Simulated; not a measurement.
**LaN: complex band structure**

Wanted: the complex bands of LaN across its gap.

Main program and level: unnamed code; PBE DFT, plane waves, PAW files, in the first sound run; inputs show where later runs differ.

## Step 1: Set-up

The structure is hexagonal, space group P6_3mc (No. 186). Conventional cell: a = 4.136 Å, b = 4.136 Å, c = 5.923 Å, α = 90.00°, β = 90.00°, γ = 120.00°. Nearest to La lie 4 N at 2.44 to 2.46 Å. N has 4 La at 2.44 to 2.46 Å nearest. Farther neighbours and most contacts between anions are not listed.

Coordinates:

```cif
data_structure
_symmetry_space_group_name_H-M 'P6_3mc'
_symmetry_Int_Tables_number 186
_cell_length_a 4.1362
_cell_length_b 4.1362
_cell_length_c 5.9226
_cell_angle_alpha 90.000
_cell_angle_beta 90.000
_cell_angle_gamma 120.000
_cell_volume 87.75
loop_
_atom_site_label
_atom_site_type_symbol
_atom_site_symmetry_multiplicity
_atom_site_Wyckoff_symbol
_atom_site_fract_x
_atom_site_fract_y
_atom_site_fract_z
_atom_site_occupancy
La1 La 2 b 0.33333 0.66667 0.99755 1
N1 N 2 b 0.33333 0.66667 0.41245 1
```

## Step 2: Band edges

The energy window and the wavevectors of the next steps follow from the band edges, so these are searched first, off the mesh as well.

input.yaml reads:

```yaml
crystal:
  lattice:
    - [4.136222531, 0.0, 0.0]
    - [-2.0681112655, 3.5820737876, 0.0]
    - [0.0, 0.0, 5.9225931]
  atoms:
    - { symbol: La, position: [0.3333333333, 0.6666666667, 0.99754766] }
    - { symbol: La, position: [0.6666666667, 0.3333333333, 0.49754766] }
    - { symbol: "N", position: [0.3333333333, 0.6666666667, 0.41245234] }
    - { symbol: "N", position: [0.6666666667, 0.3333333333, 0.91245234] }
kpoints:
  mp_grid: { grid: [6, 6, 4] }
  band_path: { path: [VBM, CBM], npoints: 30 }
scf:
  occupations: { method: fixed }
hamiltonian:
  xc: pbe
output:
  eigenvalues: true
```

Launch:

```
$ dft run input.yaml --threads 2 --pin off --max-ram 4096MiB --backend cpu --events-out ev --progress --plain --runs-dir out
```

Numbers of over 12 decimals in the logs are rounded to 6 here.

What it wrote:

```text
Engine: dft, aarch64-unknown-linux-gnu
Pseudopotentials: kind: paw
Pseudopotential: La, paw, valence charge 11, recommended cutoff 420 eV (normal), La.paw
Pseudopotential: N, paw, valence charge 5, recommended cutoff 420 eV (normal), N.paw
Functional definition: PBE
  parameter kappa = 0.804
  parameter beta = 0.066725
  exchange = pbe_x(kappa = kappa, mu = beta*pi^2/3)
  correlation = pbe_c(beta = beta)
Crystal: 4 atoms, lattice volume = 87.751 Å³
Basis set: ecut = 420 eV, 1663 PW (Γ)
Bands: 20, of which v1, the nominal top of the filled ones, is band 16 counted from 1 (15 counted from 0)
Symmetry: 12 space group operations
Space group: P63mc (ITA 186), of the structure as read, at distance tolerance 4.4e-5 Å
k-points: 21 of 144 (time reversal used)
Non-local potential: La, projectors of the file, l = 0: 3, l = 1: 2, l = 2: 2, l = 3: 3
Non-local potential: N, projectors of the file, l = 0: 2, l = 1: 2, l = 2: 1
PAW form: soft (Blöchl's): semilocal exchange-correlation on the pseudo side does not see the compensation charge
PAW one-centre angular grid: La, 590 points (default); XC on 64 Gauss nodes
PAW one-centre angular grid: N, 110 points (default); XC on 64 Gauss nodes
Initial density: superposition of atomic densities (neutral atoms: chi_scale 0, normalization atom), corrected by the library's trained network
Initial wavefunctions: pseudopotential atomic-orbital guess
Functional: x = pbe(κ = 0.804, μ = 0.219515), c = pbe(β = 0.066725)
SCF iter   1: F=—  HF=-13273.348920 eV  |F-HF|=—  |Δ(HF+E_count)|=         —  Δρ=2.46e-3  dr2=5.80e-3  ethr=1.77e-3  ⟨swp⟩=4.5  Hψ=1819  notcnv=0  defer=32
preconditioner: auto → Resta (q_TF=auto, 2.306 Å⁻¹)  ε∞=4.4  [insulator: Δε(μ)=1.109 eV  Ē_g=11.406 eV  n_scr=22 (ndim 8)  ℏωp=21.0 eV  f_vac=0.004  ε∞_Penn≈4.4]
SCF iter   2: F=—  HF=-13273.348312 eV  |F-HF|=—  |Δ(HF+E_count)|=   6.07e-4  Δρ=1.56e-3  dr2=1.36e-3  ethr=1.81e-5  ⟨swp⟩=3.3  Hψ=988  notcnv=0  defer=41
SCF iter   3: F=—  HF=-13273.348760 eV  |F-HF|=—  |Δ(HF+E_count)|=   4.48e-4  Δρ=7.14e-4  dr2=4.14e-4  ethr=4.26e-6  ⟨swp⟩=2.0  Hψ=600  notcnv=0  defer=41
SCF iter   4: F=—  HF=-13273.348996 eV  |F-HF|=—  |Δ(HF+E_count)|=   2.36e-4  Δρ=1.76e-4  dr2=2.00e-5  ethr=1.29e-6  ⟨swp⟩=3.0  Hψ=801  notcnv=0  defer=41
SCF iter   5: F=—  HF=-13273.349015 eV  |F-HF|=—  |Δ(HF+E_count)|=   1.89e-5  Δρ=2.47e-5  dr2=6.28e-7  ethr=6.25e-8  ⟨swp⟩=3.0  Hψ=794  notcnv=0  defer=38
SCF iter   6: F=-13273.349016 eV  HF=-13273.349016 eV  |F-HF|=6.73e-8  |Δ(HF+E_count)|=   9.64e-7  Δρ=6.56e-6  dr2=5.29e-8  ethr=3.13e-10  ⟨swp⟩=8.8  Hψ=1687  notcnv=0
SCF 1 converged in 6 iterations: F = -13273.349016 eV  dr2 = 5.29e-8
  greatest PAW one-centre occupation: 0.972 electrons in one spin orbital (limit 2), on the La atom at site 1 (counted from 0), in its partial waves of l = 0
NSCF: frozen V_eff on 28 k-points
NSCF: frozen V_eff on 28 k-points
[...]
SCF converged after 6 iterations
Free energy (F): -13273.349016 eV
Harris-Foulkes:  -13273.349016 eV  (|F-HF|=6.73e-8)
Internal energy: -13273.349016 eV  (E = F + TS)
E sigma→0 (E₀):  -13273.349016 eV
Fermi energy:    9.574708 eV
--- Per-component energies (eV) ---
  E_band       = -62.107940
  E_kinetic    = 644.127173
  E_local      = -1158.540772  (includes V_loc(G=0)·N_el)
  E_nonlocal   = 283.152001
  E_hartree    = 391.692164
  E_xc         = -400.338921
  E_vxc        = -449.619943  (∫ρ·V_xc dr)
  E_paw        = -11086.833580  (= ΣΔE_a)
  E_vpaw       = -164.614300  (= ΣTr[D̂ρ^β])
  E_aug_tail   = 0.000181  (compensation charges beyond the density's cutoff)
  E_ewald      = -1946.607261
  E_smearing   = -0.000000  (= −TS)
  E_closure    = 0.000000  (closes the sum)
  Σ components = -13273.349016   (vs F -13273.349016, Δ=0.00e0)
--- Band table (eV; the first three rows and the last of 21) ---
  k-point 0: bands = [... 12 lower, 7.8623, 7.8623, 8.0514, 9.0816, 10.6684, 12.3347, 12.3347, 12.6866]
  k-point 1: bands = [... 12 lower, 7.6636, 7.7258, 7.7258, 8.4545, 11.1670, 12.4254, 12.5562, 12.5562]
  k-point 2: bands = [... 12 lower, 7.4621, 7.4621, 7.6402, 7.6402, 11.8604, 11.8604, 12.8646, 12.8646]
  k-point 20: bands = [... 12 lower, 8.2013, 8.2013, 8.7532, 8.7532, 11.5636, 11.5636, 12.9361, 12.9361]
```

Elapsed: 6.2 s, on 2 threads of Arm Neoverse V2, shared host; peak memory 0.31 GiB; 12 s of CPU time.

Reading the cycles: dr2 is the Hartree energy of the density residual (eV), the measure of convergence; HF is the Harris–Foulkes estimate of the energy, which meets the free energy F at convergence.

This step gave:

```yaml
free_energy: -13273.3490 eV
fermi_energy: 9.575 eV
gap_on_the_k_mesh: 1.094 eV
gap_on_path: 1.094 eV, by band count; negative where bands overlap
direct_gap_on_path: 1.571 eV
edge_places_on_path: 0, 1.013 1/A along the path
```

The electronic bands at the labelled points (eV, zero at the Fermi level (highest filled level under fixed occupations); v1 is the highest filled band, c1 the lowest empty one):

```tsv
point	v4	v3	v2	v1	c1	c2	c3	c4
VBM	-1.44	-1.10	-1.10	0.00	1.57	2.23	2.99	2.99
halfway	-1.60	-1.42	-0.81	-0.72	1.97	2.10	2.45	3.23
CBM	-1.71	-1.71	-1.52	-0.49	1.09	2.76	2.76	3.11
```

The electronic bands as a text plot (rows in eV, shown from -2.5 to 3.0 only; labels by their first letter):

```
    2.9 |++++++++++                                             +
    2.6 |          +++++++++++++++                 +++++++++++++
    2.4 |                         +++++++++++++++++++++
    2.2 |++++++++++          +++++++++++  +++++
    2.0 |          ++++++++++++++++++++++++++
    1.7 |     +++++++                        ++++
    1.5 |+++++                                   ++++++
    1.3 |                                              +++++
    1.1 |                                                   +++++
    0.8 |
    0.6 |
    0.4 |
    0.2 |
   -0.1 |**************
   -0.3 |              ******
   -0.5 |                    *****           ********************
   -0.8 |                ********************
   -1.0 | ***************             ******
   -1.2 |******************                 ***
   -1.4 |********************************************************
   -1.7 |********************************************************
   -1.9 |          ********       ***********
   -2.1 |                  *****             ********
   -2.3 |                       *********************************
         V                                                      C
```

The searched edges give 1.09 eV, as on the mesh.

## Step 3: Decaying states in the gap, plane (001), k-mesh 6×6×4

This step: PBE DFT, plane waves, PAW files; complex bands by layer matching along the plane's normal.

The same crystal is laid in a cell whose first two vectors span the (001) plane (indices of the standard conventional cell, whose axes can be ordered otherwise than in the bulk input). At fixed energy and wavevector in the plane the solver finds all kz, real and complex. A few wavevectors are listed, (0, 0), (-0.3333, 0.3333) and (0.5, 0) in units of the plane's reciprocal vectors; the slowest state needn't be among them.

input.yaml reads:

```yaml
crystal:
  lattice:
    - [4.136222531, 0.0, 0.0]
    - [2.0681112655, 3.5820737876, 0.0]
    - [0.0, 0.0, 5.9225931]
  atoms:
    - { symbol: La, position: [0.3333333333, 0.3333333333, 0.99754766] }
    - { symbol: La, position: [0.6666666667, 0.6666666667, 0.49754766] }
    - { symbol: "N", position: [0.3333333333, 0.3333333333, 0.41245234] }
    - { symbol: "N", position: [0.6666666667, 0.6666666667, 0.91245234] }
kpoints:
  mp_grid: { grid: [6, 6, 4] }
scf:
  occupations: { method: fixed }
hamiltonian:
  xc: pbe
output:
  eigenvalues: true
  transmission:
    leads: [[0, 0]]
    kpoints: [[0.0, 0.0], [-0.3333, 0.3333], [0.5, 0.0]]
    e_range: [-1.0, 2.09]
    de: 0.08
```

What it wrote:

```text
[...]
Crystal: 4 atoms, lattice volume = 87.751 Å³
Basis set: ecut = 420 eV, 1663 PW (Γ)
Bands: 20, of which v1, the nominal top of the filled ones, is band 16 counted from 1 (15 counted from 0)
Symmetry: 12 space group operations
[...]
k-points: 21 of 144 (time reversal used)
[...]
SCF iter   1: F=—  HF=-13273.348915 eV  |F-HF|=—  |Δ(HF+E_count)|=         —  Δρ=2.46e-3  dr2=5.79e-3  ethr=1.77e-3  ⟨swp⟩=4.6  Hψ=1838  notcnv=0  defer=31
[...]
SCF iter   6: F=-13273.349016 eV  HF=-13273.349016 eV  |F-HF|=6.69e-8  |Δ(HF+E_count)|=   9.50e-7  Δρ=6.56e-6  dr2=5.16e-8  ethr=3.13e-10  ⟨swp⟩=8.8  Hψ=1665  notcnv=0
SCF 1 converged in 6 iterations: F = -13273.349016 eV  dr2 = 5.16e-8
[...]
transmission: 8 of 24 steps passed
transmission: 16 of 24 steps passed
transmission: 24 of 24 steps passed
SCF converged after 6 iterations
Free energy (F): -13273.349016 eV
[...]
Internal energy: -13273.349016 eV  (E = F + TS)
E sigma→0 (E₀):  -13273.349016 eV
Fermi energy:    9.574707 eV
[...]
--- Band table (eV; the first three rows and the last of 21) ---
  k-point 0: bands = [... 12 lower, 7.8623, 7.8623, 8.0514, 9.0816, 10.6684, 12.3347, 12.3347, 12.6866]
  k-point 1: bands = [... 12 lower, 7.6636, 7.7258, 7.7258, 8.4545, 11.1670, 12.4254, 12.5562, 12.5562]
  k-point 2: bands = [... 12 lower, 7.4621, 7.4621, 7.6402, 7.6402, 11.8604, 11.8604, 12.8646, 12.8646]
  k-point 20: bands = [... 12 lower, 8.2013, 8.2013, 8.7532, 8.7532, 11.5636, 11.5636, 12.9361, 12.9361]
--- Transmission ---
  basis      : 121 plane waves across, 8 finite elements along
  points     : 3, as listed
  energies   : 39 from -1.000000 to 2.040000 eV about the Fermi level, 0.080000 eV apart; the leads are filled to 0.546848 eV, and channels, transmission and decay are at 0.520000 eV
  crystal 0  : N2La2, at the sites [0, 0], period 5.9226 Å: whole cells are its period
    offset         : up to 0.0000 Å between an atom of the period and one for which it stands
    channels       : 0.000000e0 a spin
    conductance    : none, the energies end too early or step too widely for 300 K: set another output.transmission.e_range or a lower de, or, where they end at an eighth of basis.ecutwfc, a higher one
    slowest decay  : 0.1975 /Å at (0.0000, 0.0000)
```

Run time: 9 s. Hardware: 2 threads; peak memory 0.43 GiB; 18 s of CPU time.

Numbers from this step:

- level to which the leads are filled: 0.5468 eV from the Fermi level
- decay constant at the filling level, zone centre: 0.1975 Å⁻¹
- decay constant at the filling level, slowest listed point: 0.1975 Å⁻¹

K parallel (0, 0); values up to 1.5 1/Å, a degenerate pair printed once or twice; energies at which all values exceed this have no row. Im kz of the slowest decaying states against energy, zero at the highest filled level on the SCF mesh:

```tsv
energy (eV)	decay 1 (Å⁻¹)	decay 2 (Å⁻¹)	decay 3 (Å⁻¹)	decay 4 (Å⁻¹)
-1.00	0.197	0.459	0.663	1.03
-0.76	0.218	0.500	0.656	0.990
-0.60	0.227	0.521	0.649	0.965
-0.36	0.107	0.233	0.545	0.637
-0.12	0.171	0.233	0.563	0.624
-0.04	0.187	0.232	0.567	0.619
0.12	0.212	0.227	0.575	0.608
0.28	0.218	0.232	0.581	0.596
0.52	0.197	0.256	0.577	0.586
0.76	0.162	0.275	0.555	0.589
0.92	0.123	0.286	0.539	0.588
1.16	0.298	0.513	0.585	0.633
1.40	0.308	0.483	0.577	0.579
1.64	0.315	0.449	0.520	0.570
1.80	0.319	0.424	0.483	0.561
2.04	0.322	0.378	0.428	0.546
```

K parallel (0, 0). The Re kz of states that move upwards, channel 1 by energy, zero at the highest filled level on the SCF mesh:

```tsv
energy (eV)	Re kz of states that move upwards, channel 1 (Å⁻¹)
-1.00	-0.232
-0.92	-0.210
-0.76	-0.161
-0.68	-0.133
-0.60	-0.0987
-0.44	-
-0.36	-
-0.28	-
-0.20	-
-0.04	-
0.04	-
0.12	-
0.28	-
0.36	-
0.44	-
0.60	-
0.68	-
0.76	-
0.92	-
1.00	-
1.08	-
1.24	0.126
1.32	0.162
1.40	0.194
1.48	0.224
1.64	0.283
1.72	0.312
1.80	0.341
1.96	0.402
2.04	0.432
```

K parallel (-0.3333, 0.3333); values up to 1.5 1/Å, a degenerate pair printed once or twice; energies at which all values exceed this have no row. Table of Im kz of the slowest decaying states by energy, zero at the highest filled level on the SCF mesh:

```tsv
energy (eV)	decay 1 (Å⁻¹)	decay 2 (Å⁻¹)	decay 3 (Å⁻¹)	decay 4 (Å⁻¹)
-1.00	0.108	0.108	0.498	0.498
-0.84	0.159	0.159	0.549	0.549
-0.76	0.176	0.176	0.568	0.569
-0.60	0.201	0.201	0.598	0.599
-0.52	0.211	0.211	0.610	0.610
-0.36	0.228	0.228	0.630	0.630
-0.28	0.234	0.234	0.638	0.638
-0.12	0.246	0.651	0.651	0.798
-0.04	0.250	0.656	0.656	0.780
0.12	0.184	0.258	0.665	0.741
0.20	0.236	0.261	0.669	0.720
0.36	0.266	0.315	0.675	0.675
0.44	0.268	0.349	0.650	0.677
0.60	0.270	0.412	0.590	0.680
0.68	0.271	0.451	0.549	0.681
0.84	0.272	0.272	0.493	0.682
0.92	0.272	0.486	0.682	0.682
1.08	0.270	0.270	0.469	0.681
1.16	0.269	0.269	0.457	0.680
1.32	0.266	0.266	0.424	0.664
1.40	0.264	0.264	0.328	0.471
1.56	0.0791	0.258	0.259	0.517
1.64	0.255	0.255	0.532	0.574
1.80	0.248	0.248	0.519	0.556
1.88	0.243	0.243	0.487	0.566
2.04	0.233	0.233	0.405	0.583
```

K parallel (-0.3333, 0.3333). The Re kz of states that move upwards, channel 1 by energy, zero at the highest filled level on the SCF mesh:

```tsv
energy (eV)	Re kz of states that move upwards, channel 1 (Å⁻¹)
-1.00	0.458
-0.84	0.523
-0.68	-0.473
-0.60	-0.439
-0.44	-0.369
-0.28	-0.290
-0.12	-0.187
-0.04	-0.107
0.04	-
0.12	-
0.28	-
0.44	-
0.60	-
0.76	-
0.92	-
1.00	-
1.16	-
1.32	-
1.48	-
1.64	0.203
1.72	0.299
1.88	0.442
2.04	-0.487
```

K parallel (0.5, 0); values up to 1.5 1/Å, a degenerate pair printed once or twice; energies at which all values exceed this have no row. Table of Im kz of the slowest decaying states by energy, zero at the highest filled level on the SCF mesh:

```tsv
energy (eV)	decay 1 (Å⁻¹)	decay 2 (Å⁻¹)	decay 3 (Å⁻¹)	decay 4 (Å⁻¹)
-1.00	0.399	0.506	0.905	1.21
-0.84	0.465	0.516	0.886	1.19
-0.68	0.148	0.519	0.520	0.866
-0.52	0.143	0.192	0.521	0.563
-0.36	0.189	0.218	0.519	0.597
-0.20	0.214	0.217	0.235	0.514
-0.12	0.227	0.242	0.272	0.511
-0.04	0.236	0.247	0.317	0.508
0.04	0.244	0.251	0.354	0.503
0.20	0.256	0.257	0.415	0.494
0.36	0.260	0.266	0.462	0.483
0.52	0.259	0.273	0.470	0.502
0.68	0.256	0.279	0.455	0.535
0.84	0.249	0.283	0.439	0.564
1.00	0.238	0.286	0.422	0.588
1.16	0.221	0.287	0.404	0.610
1.24	0.209	0.287	0.394	0.606
1.40	0.175	0.287	0.375	0.579
1.56	0.114	0.285	0.356	0.550
1.72	0.283	0.338	0.519	0.597
1.88	0.280	0.320	0.485	0.540
2.04	0.278	0.301	0.448	0.461
```

At the listed wavevectors the last open channel is at -0.04 eV and the next at +1.16 eV on the grid. At +0.52 eV, the grid energy nearest the filling level (the middle of the gap on the SCF mesh), the slowest state at the listed wavevectors decays with κ = 0.198 Å⁻¹, its amplitude falling by e over 5.1 Å. Through 1 nm of this crystal that state's transmission falls by exp(−2 × 0.198 Å⁻¹ × 10 Å) = 0.019.

## Step 4: Decay over the two-dimensional zone

The listed points could miss the slowest state, so one energy near mid-gap is solved on a mesh of 14×14.

Edit input.yaml of step 3 so:

```diff
@@ -18,6 +18,2 @@
   eigenvalues: true
-  transmission:
-    leads: [[0, 0]]
-    kpoints: [[0.0, 0.0], [-0.3333, 0.3333], [0.5, 0.0]]
-    e_range: [-1.0, 2.09]
-    de: 0.08
+  transmission: { leads: [[0, 0]], kmesh: [14, 14], e_range: [0.55, 0.56], de: 0.05 }
```

What it wrote:

```text
[...]
Crystal: 4 atoms, lattice volume = 87.751 Å³
Basis set: ecut = 420 eV, 1663 PW (Γ)
Bands: 20, of which v1, the nominal top of the filled ones, is band 16 counted from 1 (15 counted from 0)
Symmetry: 12 space group operations
[...]
k-points: 21 of 144 (time reversal used)
[...]
SCF iter   1: F=—  HF=-13273.348915 eV  |F-HF|=—  |Δ(HF+E_count)|=         —  Δρ=2.46e-3  dr2=5.79e-3  ethr=1.77e-3  ⟨swp⟩=4.6  Hψ=1838  notcnv=0  defer=31
[...]
SCF iter   6: F=-13273.349016 eV  HF=-13273.349016 eV  |F-HF|=6.69e-8  |Δ(HF+E_count)|=   9.50e-7  Δρ=6.56e-6  dr2=5.16e-8  ethr=3.13e-10  ⟨swp⟩=8.8  Hψ=1665  notcnv=0
SCF 1 converged in 6 iterations: F = -13273.349016 eV  dr2 = 5.16e-8
[...]
transmission: 32 of 192 steps passed
transmission: 64 of 192 steps passed
[...]
transmission: 192 of 192 steps passed
SCF converged after 6 iterations
Free energy (F): -13273.349016 eV
[...]
Internal energy: -13273.349016 eV  (E = F + TS)
E sigma→0 (E₀):  -13273.349016 eV
Fermi energy:    9.574707 eV
[...]
--- Band table (eV; the first three rows and the last of 21) ---
  k-point 0: bands = [... 12 lower, 7.8623, 7.8623, 8.0514, 9.0816, 10.6684, 12.3347, 12.3347, 12.6866]
  k-point 1: bands = [... 12 lower, 7.6636, 7.7258, 7.7258, 8.4545, 11.1670, 12.4254, 12.5562, 12.5562]
  k-point 2: bands = [... 12 lower, 7.4621, 7.4621, 7.6402, 7.6402, 11.8604, 11.8604, 12.8646, 12.8646]
  k-point 20: bands = [... 12 lower, 8.2013, 8.2013, 8.7532, 8.7532, 11.5636, 11.5636, 12.9361, 12.9361]
--- Transmission ---
  basis      : 121 plane waves across, 8 finite elements along
  points     : 24, standing for a mesh of 14 x 14
  energies   : 1 from 0.550000 to 0.550000 eV about the Fermi level; the leads are filled to 0.546848 eV, and channels, transmission and decay are at 0.550000 eV
  crystal 0  : N2La2, at the sites [0, 0], period 5.9226 Å: whole cells are its period
[...]
channels       : 0.000000e0 a spin
    conductance    : none, crystal 0 has no channel at the energies, or these end too early or step too widely for 300 K: set another output.transmission.e_range or a lower de, or, where they end at an eighth of basis.ecutwfc, a higher one
    slowest decay  : 0.1941 /Å at (0.0000, 0.0000)
```

Wall time 10 s (2 threads); peak memory 0.45 GiB; 20 s of CPU time.

This step gave:

```yaml
least_decay_constant_on_the_mesh: 0.1941 Å⁻¹
```

Slowest decay constant (1/Å; 0 where a channel is open) over k1 and k2. At 0.5500 eV from the Fermi level.

Values, 14 rows by 14 columns:
```
0.261 0.264 0.266 0.267 0.266 0.264 0.261 0.259 0.262 0.266 0.268 0.266 0.262 0.259
0.264 0.266 0.268 0.268 0.266 0.264 0.262 0.261 0.265 0.268 0.268 0.265 0.261 0.262
0.267 0.267 0.268 0.267 0.267 0.266 0.265 0.267 0.267 0.266 0.267 0.267 0.265 0.266
0.267 0.266 0.266 0.267 0.268 0.268 0.267 0.263 0.258 0.258 0.263 0.267 0.268 0.268
0.264 0.264 0.264 0.266 0.268 0.266 0.258 0.244 0.236 0.244 0.258 0.266 0.268 0.266
0.261 0.261 0.262 0.265 0.267 0.258 0.236 0.212 0.212 0.236 0.258 0.267 0.265 0.262
0.259 0.259 0.261 0.267 0.263 0.244 0.212 0.194 0.212 0.244 0.263 0.267 0.261 0.259
0.261 0.262 0.265 0.267 0.258 0.236 0.212 0.212 0.236 0.258 0.267 0.265 0.262 0.261
0.264 0.266 0.268 0.266 0.258 0.244 0.236 0.244 0.258 0.266 0.268 0.266 0.264 0.264
0.267 0.268 0.268 0.267 0.263 0.258 0.258 0.263 0.267 0.268 0.268 0.267 0.266 0.266
0.267 0.266 0.265 0.267 0.267 0.266 0.267 0.267 0.265 0.266 0.267 0.267 0.268 0.267
0.264 0.262 0.261 0.265 0.268 0.268 0.265 0.261 0.262 0.264 0.266 0.268 0.268 0.266
0.261 0.259 0.262 0.266 0.268 0.266 0.262 0.259 0.261 0.264 0.266 0.267 0.266 0.264
0.259 0.261 0.264 0.267 0.267 0.264 0.261 0.259 0.261 0.264 0.267 0.267 0.264 0.261
```
Columns: k1 (b1) from -0.5 to 0.429; rows upwards: k2 (b2) from -0.5 to 0.429.

The least value on the mesh is 0.194 Å⁻¹ at +0.55 eV. At that energy the listed points give about 0.194 Å⁻¹ by interpolation, so the mesh holds no clearly slower state.

(Continued in part 2 of 3.)

[Logs are printed without paths, hosts, clocks, repeated set-up lines and the standing remarks that a program may print on its own settings, such as how far it seeks lower states.]

[Hosts, paths, dates, database ids (printed as entryN), source tags and the programs' standing remarks are cut or masked in the printed files.]
